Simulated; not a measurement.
Computed results, one entry a study.

```
InSb (F-43m): phonons and vibrational spectra
1.0
     0.00000    3.25937    3.25937
     3.25937    0.00000    3.25937
     3.25937    3.25937    0.00000
In Sb
1 1
Direct
  0.00000 0.00000 0.00000
  0.25000 0.25000 0.25000
# method: DFT PBEsol, scalar-relativistic, plane waves, PAW
# program: unnamed code
# settings of one run: cutoff 420 eV, 14×14×14 k-mesh, Methfessel-Paxton occupations, smearing width 0.2 eV
# cost: 3 runs, 66 s in all on 4 threads of Arm Neoverse V1, shared host (the runs of this entry)
# notes: Where the functional closes the gap at Γ, the partly filled states at that one point of a Γ-centred mesh soften the zone-centre modes by up to a few per cent. With no gap, or one that is small against the smearing, the frequencies hang on the k mesh and the smearing, most of all near Kohn anomalies. A semilocal functional can close a gap that the real compound would have, so the metallic treatment may be an artefact of the level. Spin-orbit coupling is left out, which can matter for the heavy elements here. These are harmonic frequencies at zero temperature: anharmonic shifts, linewidths and thermal expansion are left out.
# space group after relaxation (within 0.01 Å): F-43m
# volume per atom: 34.6 Å³
# electronic character: no gap on this mesh
# highest optical mode at the zone centre (no LO-TO term): 173 cm⁻¹
# lowest optical zone-centre mode: 173 cm⁻¹
# imaginary modes at Γ (the only wavevector solved): none
```

[Logs are printed without paths, hosts, clocks, repeated set-up lines and the standing remarks that a program may print on its own settings, such as how far it seeks lower states.]

[Hosts, paths, dates, database ids (printed as entryN), source tags and the programs' standing remarks are cut or masked in the printed files.]
